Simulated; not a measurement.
# V_P (+3) in a 54-atom cell of BP (F-43m)

Wanted: the geometry of V_P at charge +3 in BP (F-43m), and the states that it brings. We take a cell of 54 host atoms with 1 P taken out.

Calculated with an electronic-structure code; plane-wave PAW DFT, r2SCAN; relaxation and single points of a defect supercell at fixed charge in a uniform background.

### 1. The starting structure

The cell holds 53 atoms: 27 B and 26 P. Its edges and angles: a = 9.912 Å, b = 9.912 Å, c = 9.912 Å, α = 60.0°, β = 60.0°, γ = 60.0°. It derives from BP (space group F-43m). Nearest the centre at fractional (0.250, 0.583, 0.583): B34 at 2.02 Å, B16 at 2.02 Å, B28 at 2.02 Å, B32 at 2.02 Å, P15 at 3.30 Å, P11 at 3.30 Å, P27 at 3.30 Å, P21 at 3.30 Å. The cell carries charge +3.

The host's dielectric constants go in as inputs: 9.31 for the electrons alone, 9.42 with the ions, computed on the host (DFPT, PBEsol, on the r2SCAN cell), and a cell off the functional's own equilibrium shifts the ionic part.

The relaxed host is scaled by +3.0 % along all axes; the dielectric constants are those of the unstrained host.

The cell's shortest repeat is 9.9 Å.

The run is spin-polarised, with the moment locked to 2 μB.

### 2. Relaxing the atoms, r2SCAN

Each atom starts 0.05 Å or so off its site in a random direction: a symmetric start keeps its symmetry, and would miss off-centre moves and Jahn–Teller distortions. Forces are taken on a 2×2×2 shifted mesh. The cell holds 3 electrons fewer than the neutral one, with a uniform background that keeps it neutral on the whole. The moment is locked at 2 μB to get this spin state; other moments, where tried, are runs of their own.

Input file qp3_M2.relax/input.yaml:

```yaml
crystal:
  lattice:
    - [0.0, 7.00869291, 7.00869291]
    - [7.00869291, 0.0, 7.00869291]
    - [7.00869291, 7.00869291, 0.0]
  atoms:
    - { symbol: B, position: [0.0, 0.0, 0.0] }
    - { symbol: P, position: [0.25, 0.25, 0.25] }
    - { symbol: B, position: [0.0, 0.0, 0.33333333] }
    - { symbol: P, position: [0.25, 0.25, 0.58333333] }
    - { symbol: B, position: [0.0, 0.0, 0.66666667] }
    - { symbol: P, position: [0.25, 0.25, 0.91666667] }
    - { symbol: B, position: [0.0, 0.33333333, 0.0] }
    - { symbol: P, position: [0.25, 0.58333333, 0.25] }
    - { symbol: B, position: [0.0, 0.33333333, 0.33333333] }
    - { symbol: B, position: [0.0, 0.33333333, 0.66666667] }
    - { symbol: P, position: [0.25, 0.58333333, 0.91666667] }
    - { symbol: B, position: [0.0, 0.66666667, 0.0] }
    - { symbol: P, position: [0.25, 0.91666667, 0.25] }
    - { symbol: B, position: [0.0, 0.66666667, 0.33333333] }
    - { symbol: P, position: [0.25, 0.91666667, 0.58333333] }
    - { symbol: B, position: [0.0, 0.66666667, 0.66666667] }
    - { symbol: P, position: [0.25, 0.91666667, 0.91666667] }
    - { symbol: B, position: [0.33333333, 0.0, 0.0] }
    - { symbol: P, position: [0.58333333, 0.25, 0.25] }
    - { symbol: B, position: [0.33333333, 0.0, 0.33333333] }
    - { symbol: P, position: [0.58333333, 0.25, 0.58333333] }
    - { symbol: B, position: [0.33333333, 0.0, 0.66666667] }
    - { symbol: P, position: [0.58333333, 0.25, 0.91666667] }
    - { symbol: B, position: [0.33333333, 0.33333333, 0.0] }
    - { symbol: P, position: [0.58333333, 0.58333333, 0.25] }
    - { symbol: B, position: [0.33333333, 0.33333333, 0.33333333] }
    - { symbol: P, position: [0.58333333, 0.58333333, 0.58333333] }
    - { symbol: B, position: [0.33333333, 0.33333333, 0.66666667] }
    - { symbol: P, position: [0.58333333, 0.58333333, 0.91666667] }
    - { symbol: B, position: [0.33333333, 0.66666667, 0.0] }
    - { symbol: P, position: [0.58333333, 0.91666667, 0.25] }
    - { symbol: B, position: [0.33333333, 0.66666667, 0.33333333] }
    - { symbol: P, position: [0.58333333, 0.91666667, 0.58333333] }
    - { symbol: B, position: [0.33333333, 0.66666667, 0.66666667] }
    - { symbol: P, position: [0.58333333, 0.91666667, 0.91666667] }
    - { symbol: B, position: [0.66666667, 0.0, 0.0] }
    - { symbol: P, position: [0.91666667, 0.25, 0.25] }
    - { symbol: B, position: [0.66666667, 0.0, 0.33333333] }
    - { symbol: P, position: [0.91666667, 0.25, 0.58333333] }
    - { symbol: B, position: [0.66666667, 0.0, 0.66666667] }
    - { symbol: P, position: [0.91666667, 0.25, 0.91666667] }
    - { symbol: B, position: [0.66666667, 0.33333333, 0.0] }
    - { symbol: P, position: [0.91666667, 0.58333333, 0.25] }
    - { symbol: B, position: [0.66666667, 0.33333333, 0.33333333] }
    - { symbol: P, position: [0.91666667, 0.58333333, 0.58333333] }
    - { symbol: B, position: [0.66666667, 0.33333333, 0.66666667] }
    - { symbol: P, position: [0.91666667, 0.58333333, 0.91666667] }
    - { symbol: B, position: [0.66666667, 0.66666667, 0.0] }
    - { symbol: P, position: [0.91666667, 0.91666667, 0.25] }
    - { symbol: B, position: [0.66666667, 0.66666667, 0.33333333] }
    - { symbol: P, position: [0.91666667, 0.91666667, 0.58333333] }
    - { symbol: B, position: [0.66666667, 0.66666667, 0.66666667] }
    - { symbol: P, position: [0.91666667, 0.91666667, 0.91666667] }
  host:
    repeats: [3, 3, 3]
    atoms:
      - { symbol: B, position: [0.0, 0.0, 0.0] }
      - { symbol: P, position: [0.75, 0.75, 0.75] }
total_charge: 3
basis:
  ecutwfc: 500
  xc_grid: 2
hamiltonian:
  xc: r2scan
  pseudopotentials: { kind: paw, paw: { folder: soft_1 } }
kpoints:
  mp_grid: { grid: [2, 2, 2], shift: [0.5, 0.5, 0.5] }
magnetization:
  spin_polarized: true
  initial_magnetization: 2
  spin_locking: { lock_magnetization: hard }
scf:
  occupations: { method: fixed }
  max_iter: 80
output:
  forces: true
  charged_corrections:
    epsilon: 9.31
    static_epsilon: 9.42
    defect_position: [0.25, 0.583333, 0.583333]
relax:
  f_tol: 0.02
  max_steps: 80
  random_displacement: { amplitude: 0.05, seed: 9833 }
checkpoint:
  write: "../qp3_M2.relax.run"
  compress: false
  write_wavefunctions: true
  write_every: 100000
```

On the command line:

```
> dft run input.yaml --threads 4 --pin off --max-ram 7536MiB --backend cpu --events-out ev --progress --plain --runs-dir out
```

Numbers of over 12 decimals in the logs are rounded to 6 here.

The log of the run:

```text
[... repeated set-up lines and file paths are left out, and long positions are rounded to six places ...]
Warning: This run holds its total moment fixed (magnetization.spin_locking.lock_magnetization: hard) and mixes its density by anderson or broyden (scf.mixing.algorithm, typed or taken by auto). [...]
Engine: dft, aarch64-unknown-linux-gnu
Pseudopotentials: kind: paw
Pseudopotential: B, paw, valence charge 3, recommended cutoff 500 eV (meta_gga), soft_1/B.paw
Pseudopotential: P, paw, valence charge 5, recommended cutoff 500 eV (meta_gga), soft_1/P.paw
Functional definition: r2SCAN
  parameter k0 = 0.174
  parameter k1 = 0.065
  parameter a1 = 4.9479
  exchange = r2scan_x(k0 = k0, k1 = k1, a1 = a1)
  correlation = r2scan_c
Crystal: 53 atoms, lattice volume = 688.559 Å³
Basis set: ecut = 500 eV, 17477 PW (Γ), exchange–correlation on 150×150×150 points (8 copies of the dense FFT grid, shifted against one another)
Bands: 158, of which v1, the nominal top of the filled ones, is band 104 counted from 1 (103 counted from 0)
Symmetry: 1 space group operations
k-points: 4 of 8 (time reversal used)
Non-local potential: B, projectors of the file, l = 0: 2, l = 1: 2, l = 2: 1
Non-local potential: P, projectors of the file, l = 0: 2, l = 1: 2, l = 2: 1
PAW form: soft (Blöchl's): semilocal exchange-correlation on the pseudo side does not see the compensation charge
PAW frozen core: B, regenerated for the run's functional (the file was generated under x = pbe(κ = 0.804, μ = 0.219515), c = pbe(β = 0.066725))
PAW frozen core: P, regenerated for the run's functional (the file was generated under x = pbe(κ = 0.804, μ = 0.219515), c = pbe(β = 0.066725))
PAW one-centre angular grid: B, 302 points (default); XC on 223 of its mesh's 2233 points in the sphere
PAW one-centre angular grid: P, 302 points (default); XC on 160 Gauss nodes
Initial density: superposition of atomic densities (chi_scale 0.1, normalization cell)
Starting moments: Σ|m| = 2 μB on 53 of 53 sites
Initial wavefunctions: pseudopotential atomic-orbital guess
Functional: x = r2scan, c = r2scan; τ floored in thin density (d = 2e-4 eV/Å³)
SCF iter   1: F=—  HF=-24011.410416 eV  |F-HF|=—  |Δ(HF+E_count)|=         —  Δρ=3.64e-2 (↑3.64e-2 ↓3.60e-2)  dr2=4.07e1  dr2_τ=9.56e-1  dr2_m=2.11e-2  M=2.000 μB ∫|m|=2.001 μB  β_m=1.20  ethr=3.10e-3  ⟨swp⟩=5.0  Hψ=4633  notcnv=0  defer=394
preconditioner: auto → Resta (q_TF=auto, 2.235 Å⁻¹)  ε∞=4.5  [insulator: Δε(μ)=0.174 eV  Ē_g=10.935 eV  n_scr=136 (ndim 8)  ℏωp=20.4 eV  f_vac=0.000  ε∞_Penn≈4.5]
spin=Collinear: Resta preconditioning applied to the charge; magnetization (m = ρ↑ − ρ↓) channel mixes plain (no charge-response kernel on spin).
SCF iter   2: F=—  HF=-24006.054258 eV  |F-HF|=—  |Δ(HF+E_count)|=    5.36e0  Δρ=2.54e-2 (↑2.54e-2 ↓2.52e-2)  dr2=1.83e1  dr2_τ=3.54e-2  dr2_m=5.19e-4  M=2.000 μB ∫|m|=2.055 μB  β_m=1.20  ethr=3.10e-3  ⟨swp⟩=2.6  Hψ=1954  notcnv=0  defer=413  κ⁻¹=1.0e0(r=1)
SCF iter   3: F=—  HF=-24003.874063 eV  |F-HF|=—  |Δ(HF+E_count)|=    2.18e0  Δρ=9.18e-3 (↑9.18e-3 ↓9.10e-3)  dr2=2.24e0  dr2_τ=6.91e-3  dr2_m=3.75e-3  M=2.000 μB ∫|m|=2.090 μB  β_m=1.20  ethr=3.10e-3  ⟨swp⟩=2.6  Hψ=1775  notcnv=0  defer=413  κ⁻¹=5.3e-2(r=2)
SCF iter   4: F=—  HF=-24003.858670 eV  |F-HF|=—  |Δ(HF+E_count)|=   1.54e-2  Δρ=5.06e-3 (↑5.04e-3 ↓5.06e-3)  dr2=8.83e-1  dr2_τ=1.98e-3  dr2_m=8.75e-4  M=2.000 μB ∫|m|=2.062 μB  β_m=1.20  ethr=1.08e-3  ⟨swp⟩=2.0  Hψ=1065  notcnv=0  defer=412  κ⁻¹=1.0e-2(r=3)
SCF iter   5: F=—  HF=-24003.827699 eV  |F-HF|=—  |Δ(HF+E_count)|=   3.10e-2  Δρ=1.52e-3 (↑1.38e-3 ↓1.52e-3)  dr2=8.79e-2  dr2_τ=5.74e-4  dr2_m=3.13e-3  M=2.000 μB ∫|m|=2.055 μB  β_m=1.20  ethr=4.25e-4  ⟨swp⟩=3.0  Hψ=1717  notcnv=0  defer=415  κ⁻¹=1.2e-3(r=4)
SCF iter   6: F=—  HF=-24003.840330 eV  |F-HF|=—  |Δ(HF+E_count)|=   1.26e-2  Δρ=9.97e-4 (↑9.80e-4 ↓9.97e-4)  dr2=3.34e-2  dr2_τ=1.32e-4  dr2_m=2.44e-4  M=2.000 μB ∫|m|=2.048 μB  β_m=1.20  ethr=4.23e-5  ⟨swp⟩=2.5  Hψ=1667  notcnv=0  defer=416  κ⁻¹=3.8e-4(r=5)
SCF iter   7: F=—  HF=-24003.845465 eV  |F-HF|=—  |Δ(HF+E_count)|=   5.14e-3  Δρ=4.15e-4 (↑3.83e-4 ↓4.15e-4)  dr2=2.52e-3  dr2_τ=5.69e-5  dr2_m=4.08e-5  M=2.000 μB ∫|m|=2.045 μB  β_m=1.20  ethr=1.61e-5  ⟨swp⟩=3.2  Hψ=1620  notcnv=0  defer=416  κ⁻¹=5.0e-5(r=6)
SCF iter   8: F=—  HF=-24003.846547 eV  |F-HF|=—  |Δ(HF+E_count)|=   1.08e-3  Δρ=2.34e-4 (↑2.20e-4 ↓2.34e-4)  dr2=1.04e-3  dr2_τ=1.24e-5  dr2_m=1.98e-5  M=2.000 μB ∫|m|=2.046 μB  β_m=1.20  ethr=1.21e-6  ⟨swp⟩=2.6  Hψ=2038  notcnv=0  defer=416  κ⁻¹=1.4e-5(r=7)
SCF iter   9: F=—  HF=-24003.847121 eV  |F-HF|=—  |Δ(HF+E_count)|=   5.74e-4  Δρ=6.86e-5 (↑6.30e-5 ↓6.86e-5)  dr2=3.47e-4  dr2_τ=1.05e-6  dr2_m=3.44e-6  M=2.000 μB ∫|m|=2.046 μB  β_m=1.20  ethr=5.01e-7  ⟨swp⟩=3.0  Hψ=1601  notcnv=0  defer=416  κ⁻¹=2.2e-6(r=8)
SCF iter  10: F=—  HF=-24003.847123 eV  |F-HF|=—  |Δ(HF+E_count)|=   2.27e-6  Δρ=2.40e-5 (↑2.40e-5 ↓1.96e-5)  dr2=1.74e-5  dr2_τ=1.64e-7  dr2_m=3.01e-7  M=2.000 μB ∫|m|=2.046 μB  β_m=1.20  ethr=1.67e-7  ⟨swp⟩=2.2  Hψ=1429  notcnv=0  defer=416  κ⁻¹=1.0e-6(r=8)
SCF iter  11: F=—  HF=-24003.847124 eV  |F-HF|=—  |Δ(HF+E_count)|=   6.24e-7  Δρ=1.42e-5 (↑1.42e-5 ↓1.40e-5)  dr2=5.57e-6  dr2_τ=4.93e-8  dr2_m=3.73e-8  M=2.000 μB ∫|m|=2.046 μB  β_m=1.20  ethr=4.81e-9  ⟨swp⟩=4.9  Hψ=3489  notcnv=0  κ⁻¹=1.1e-6(r=8)
SCF iter  12: F=—  HF=-24003.847124 eV  |F-HF|=—  |Δ(HF+E_count)|=   3.62e-7  Δρ=5.66e-6 (↑5.45e-6 ↓5.66e-6)  dr2=6.88e-7  dr2_τ=7.94e-9  dr2_m=3.20e-8  M=2.000 μB ∫|m|=2.046 μB  β_m=1.20  ethr=2.68e-9  ⟨swp⟩=4.0  Hψ=3050  notcnv=0  κ⁻¹=4.8e-7(r=8)
SCF iter  13: F=-24003.847125 eV  HF=-24003.847125 eV  |F-HF|=6.70e-8  |Δ(HF+E_count)|=   3.20e-7  Δρ=3.20e-6 (↑2.67e-6 ↓3.20e-6)  dr2=2.90e-7  dr2_τ=1.46e-9  dr2_m=9.98e-9  M=2.000 μB ∫|m|=2.046 μB  ethr=3.31e-10  ⟨swp⟩=3.0  Hψ=2237  notcnv=0
SCF 1 converged in 13 iterations: F = -24003.847125 eV  dr2 = 2.90e-7
  greatest PAW one-centre occupation: 0.761 electrons in one spin orbital (limit 2), on the P atom at site 18 (counted from 0), in its partial waves of l = 0
relax step   1: F+E_penalty+E_count = -24003.84712480 eV  Δ(F+E_penalty+E_count) = +0.000e0 eV  max|allowed force component| = 1.674e0 eV/Å  Δτ_max = 0.0000 Å  (13 SCF iters, dr2 threshold 1.00e-5 eV, accepted)
[... the SCF cycles and remarks between the steps are left out from here to the last step ...]
relax step   2: F+E_penalty+E_count = -24005.83649367 eV  Δ(F+E_penalty+E_count) = -1.989e0 eV  max|allowed force component| = 1.056e0 eV/Å  Δτ_max = 0.1959 Å  (8 SCF iters, dr2 threshold 1.00e-4 eV, accepted)
relax step   3: F+E_penalty+E_count = -24006.63775755 eV  Δ(F+E_penalty+E_count) = -8.013e-1 eV  max|allowed force component| = 2.661e-1 eV/Å  Δτ_max = 0.1940 Å  (12 SCF iters, dr2 threshold 6.97e-5 eV, accepted)
relax step   4: F+E_penalty+E_count = -24006.66522655 eV  Δ(F+E_penalty+E_count) = -2.747e-2 eV  max|allowed force component| = 1.275e-1 eV/Å  Δτ_max = 0.0329 Å  (8 SCF iters, dr2 threshold 4.49e-6 eV, accepted)
relax step   5: F+E_penalty+E_count = -24006.67398921 eV  Δ(F+E_penalty+E_count) = -8.763e-3 eV  max|allowed force component| = 1.914e-2 eV/Å  Δτ_max = 0.0054 Å  (7 SCF iters, dr2 threshold 1.03e-6 eV, accepted)
iter 1 solved again at ethr=4.33e-11 eV; its pass at ethr=3.10e-3 eV (dr2=9.00e-8 eV) is discarded
SCF iter   1: F=—  HF=-24006.673989 eV  |F-HF|=—  |Δ(HF+E_count)|=         —  Δρ=1.73e-6 (↑1.73e-6 ↓1.60e-6)  dr2=8.99e-8  dr2_τ=3.30e-10  dr2_m=1.54e-9  M=2.000 μB ∫|m|=2.159 μB  β_m=1.20  ethr=4.33e-11  ⟨swp⟩=1.0  Hψ=2984  notcnv=0  defer=415
SCF iter   2: F=-24006.673989 eV  HF=-24006.673989 eV  |F-HF|=1.07e-8  |Δ(HF+E_count)|=   1.42e-8  Δρ=1.23e-6 (↑1.23e-6 ↓1.20e-6)  dr2=4.68e-8  dr2_τ=1.17e-10  dr2_m=2.13e-10  M=2.000 μB ∫|m|=2.159 μB  ethr=4.32e-11  ⟨swp⟩=2.0  Hψ=3218  notcnv=0
SCF 6 converged in 2 iterations: F = -24006.673989 eV  dr2 = 4.68e-8
relax step   6: F+E_penalty+E_count = -24006.67398923 eV  Δ(F+E_penalty+E_count) = -1.891e-8 eV  max|allowed force component| = 1.915e-2 eV/Å  Δτ_max = 0.0000 Å  (2 SCF iters, accepted)
NSCF: frozen V_eff on 4 k-points
the band table was solved once a step of the walk had ended and its energy, with any forces and stress, was formed, with the checks that follow a solve (8135 applications of the Hamiltonian). They found nothing against the state; [...]
iter 1 solved again at ethr=2.25e-11 eV; its pass at ethr=3.10e-3 eV (dr2=4.67e-8 eV) is discarded
SCF iter   1: F=—  HF=-24006.673989 eV  |F-HF|=—  |Δ(HF+E_count)|=         —  Δρ=1.23e-6 (↑1.23e-6 ↓1.20e-6)  dr2=4.67e-8  dr2_τ=1.17e-10  dr2_m=2.15e-10  M=2.000 μB ∫|m|=2.159 μB  β_m=1.20  ethr=2.25e-11  ⟨swp⟩=1.0  Hψ=3520  notcnv=0
SCF iter   2: F=-24006.673989 eV  HF=-24006.673989 eV  |F-HF|=9.28e-9  |Δ(HF+E_count)|=   8.32e-9  Δρ=9.29e-7 (↑9.29e-7 ↓9.24e-7)  dr2=2.60e-8  dr2_τ=6.13e-11  dr2_m=4.45e-11  M=2.000 μB ∫|m|=2.159 μB  ethr=2.24e-11  ⟨swp⟩=2.0  Hψ=2738  notcnv=0
SCF 7 converged in 2 iterations: F = -24006.673989 eV  dr2 = 2.60e-8
NSCF: frozen V_eff on 4 k-points
the band table was solved once a step of the walk had ended and its energy, with any forces and stress, was formed, with the checks that follow a solve (4942 applications of the Hamiltonian). They found nothing against the state; [...]
SCF converged after 2 iterations
Stability not checked: this state was not tested for a lower state beside it, because the mixer in use, unlike msr1, does not test its closes by its own steps (another_mixer; see scf.mixing.algorithm and scf.lower_state_search)
Magnetization: 2.0000 μB (105.0000 up, 103.0000 down)
Absolute magnetization: 2.1621 μB (∫|ρ↑−ρ↓|, with the PAW one-centre terms)
Spin contamination: 0.0221 ħ² per cell (⟨S²⟩ above its minimum at these occupations)
Per-site moments (μB) at R_I (Å): [(0.015223, 0.828113), (0.00747528, 0.832385), (0.014360, 0.825495), [... 50 left out ...]
Free energy (F): -24006.673989 eV
Harris-Foulkes:  -24006.673989 eV  (|F-HF|=9.28e-9)
Internal energy: -24006.673989 eV  (E = F + TS)
E sigma→0 (E₀):  -24006.673989 eV
Fermi energy:    7.400266 (↑ 7.493901, ↓ 7.306630) eV
--- Per-component energies (eV) ---
  E_band       = 240.459747
  E_kinetic    = 3014.529558
  E_local      = -2121.800872  (includes V_loc(G=0)·N_el)
  E_nonlocal   = 1008.078503
  E_hartree    = 622.700481
  E_xc         = -2596.084985
  E_vxc        = -2770.392471  (∫ρ·V_xc dr)
  E_paw        = -16858.402533  (= ΣΔE_a)
  E_vpaw       = -261.535302  (= ΣTr[D̂ρ^β])
  E_aug_tail   = 0.000005  (compensation charges beyond the density's cutoff)
  E_vtau       = 126.180095  (kinetic-family band-sum trace: ∫τ·v_τ [+ j·A + Jᵃ·Aᵃ] dr)
  E_ewald      = -7072.834308
  E_core_change = -2.859838  (= ΣΔE_core)
  E_smearing   = -0.000000  (= −TS)
  E_closure    = 0.000000  (closes the sum)
  E_deformation_potential = 43.543605  (in the stress; not in F)
  Σ components = -24006.673989   (vs F -24006.673989, Δ=0.00e0)
--- Forces (eV/Å), atoms counted from 1 ---
  atom   1  B      0.00696208     0.00504595    -0.00936263
  atom   2  P      0.00845309     0.00675368     0.01311930
  [... 5 atoms left out ...]
  atom   8  P     -0.00653345    -0.00535256     0.00216931
  [... 4 atoms left out ...]
  atom  13  P     -0.01040435     0.00066198    -0.00291703
  [... 1 atom left out ...]
  atom  15  P      0.00820973     0.00860737    -0.00153154
  atom  16  B     -0.00648008    -0.01598576     0.00575579
  [... 8 atoms left out ...]
  atom  25  P      0.00171789    -0.00840604    -0.01036931
  [... 2 atoms left out ...]
  atom  28  B     -0.01128658    -0.00551591     0.00130260
  [... 3 atoms left out ...]
  atom  32  B     -0.01114674     0.01026710     0.00391873
  [... 1 atom left out ...]
  atom  34  B     -0.00490848     0.00626463    -0.00475926
  [... 10 atoms left out ...]
  atom  45  P     -0.00198222    -0.00236397     0.00216820
  [... 5 atoms left out ...]
  atom  51  P     -0.00815364     0.01276625    -0.00946516
  [... 2 atoms left out ...]
  max |Σ_I F_I| component: 5.48e-3 eV/Å
--- Charged-cell corrections in eV (Makov–Payne, q = +3.000 e, ε = 9.420) ---
  F (periodic)     = -24006.673989  (uncorrected; the corrections below are reported, never added to it)
  E_corr1          = +2.249949  (monopole, q²α_M/2εL)
  F Makov-Payne    = -24004.424040  (F + E_corr1; no measured alignment; for a localised charge, not one spread in a band: unchecked)
  no potential alignment in this run, which stands beside a crystal: run the host's input off dft write-host-input, and read the two finished runs by dft place-levels (neither reads a slab, a wire or a sheet, whose cell leaves a vacuum)
--- Band table (eV; the first three rows and the last of 8) ---
  k-point 0 ↑: bands = ["-7.6152", "-6.6893", "-6.1505", "-6.1499", [... 150 left out ...] "13.7851", "13.7909", "14.1393", "14.1441"]
  k-point 1 ↑: bands = ["-7.3074", "-6.9898", "-6.6614", "-6.4277", [... 150 left out ...] "13.7241", "13.8499", "13.8536", "13.9713"]
  [... further k-points left out ...]
--- Relaxed structure (6 steps of the walk, 6 accepted, 0 SCFs on fresh bases) ---
  F+E_penalty+E_count = -24006.67398923 eV   max|allowed force component| = 1.915e-2 eV/Å
  atoms:
    - { symbol: B, position: [0.000753, -0.001041, 0.000156] }
    - { symbol: P, position: [0.250914, 0.249031, 0.251275] }
    [... 5 atoms left out ...]
    - { symbol: P, position: [0.249738, 0.581313, 0.251302] }
    [... 4 atoms left out ...]
    - { symbol: P, position: [0.249946, 0.918290, 0.250870] }
    [... 1 atom left out ...]
    - { symbol: P, position: [0.249949, 0.917590, 0.583353] }
    - { symbol: B, position: [-0.046481, 0.681418, 0.683507] }
    [... 8 atoms left out ...]
    - { symbol: P, position: [0.586728, 0.581518, 0.250865] }
    [... 2 atoms left out ...]
    - { symbol: B, position: [0.349907, 0.285003, 0.683494] }
    [... 3 atoms left out ...]
    - { symbol: B, position: [0.349898, 0.681620, 0.286835] }
    [... 1 atom left out ...]
    - { symbol: B, position: [0.349186, 0.680761, 0.682498] }
    [... 10 atoms left out ...]
    - { symbol: P, position: [0.917652, 0.581411, 0.583442] }
    [... 5 atoms left out ...]
    - { symbol: P, position: [0.917605, 0.918218, 0.583302] }
    [... 2 atoms left out ...]
```

It took 6.9 min on 4 threads of Arm Neoverse V1, shared host; peak memory 3.7 GiB; 27 min of CPU time.

Step by step:

```
step  energy less that of the first step (eV)  largest force component (eV/Å)
   1                                   0.0000                          1.6741
   2                                  -1.9894                          1.0560
   3                                  -2.7906                          0.2661
   4                                  -2.8181                          0.1275
   5                                  -2.8269                          0.0191
   6                                  -2.8269                          0.0192
```

The atoms that moved most (Å, from the sites as typed, ahead of the random displacement, the mean shift of all atoms taken out):

```
atom      dx      dy      dz  length
 B16   0.223  -0.220  -0.222   0.383
 B28  -0.220   0.222  -0.222   0.383
 B32  -0.220  -0.222   0.222   0.383
 B34   0.211   0.210   0.211   0.365
  P6   0.019   0.012  -0.007   0.023
 P47   0.012   0.019  -0.007   0.023
 P13   0.019  -0.006   0.012   0.023
 B18  -0.022  -0.003  -0.002   0.022
```

The largest force component ends at 0.0192 eV/Å, within the tolerance of 0.02 eV/Å. The energy fell by 2.83 eV, counted from the randomly displaced start.

Neighbours of the ideal centre at the end:

```csv
atom,distance (Å)
B34,2.394
B16,2.399
B32,2.400
B28,2.414
P8,3.302
P45,3.303
P51,3.307
P13,3.308
P4,3.313
P15,3.313
P25,3.317
P47,3.317
P27,3.322
P11,3.323
P21,3.325
P6,3.326
```

(Continued in part 2 of 2.)

[Logs are printed without paths, hosts, clocks, repeated set-up lines and the standing remarks that a program may print on its own settings, such as how far it seeks lower states.]

[Hosts, paths, dates, database ids (printed as entryN), source tags and the programs' standing remarks are cut or masked in the printed files.]

[A defect's name tells the site on which it was built; relaxed atoms can leave that site.]

[For some hosts the program warned that the k-mesh of the response run may be too coarse for force constants and the static dielectric constant; such warnings are not shown here.]
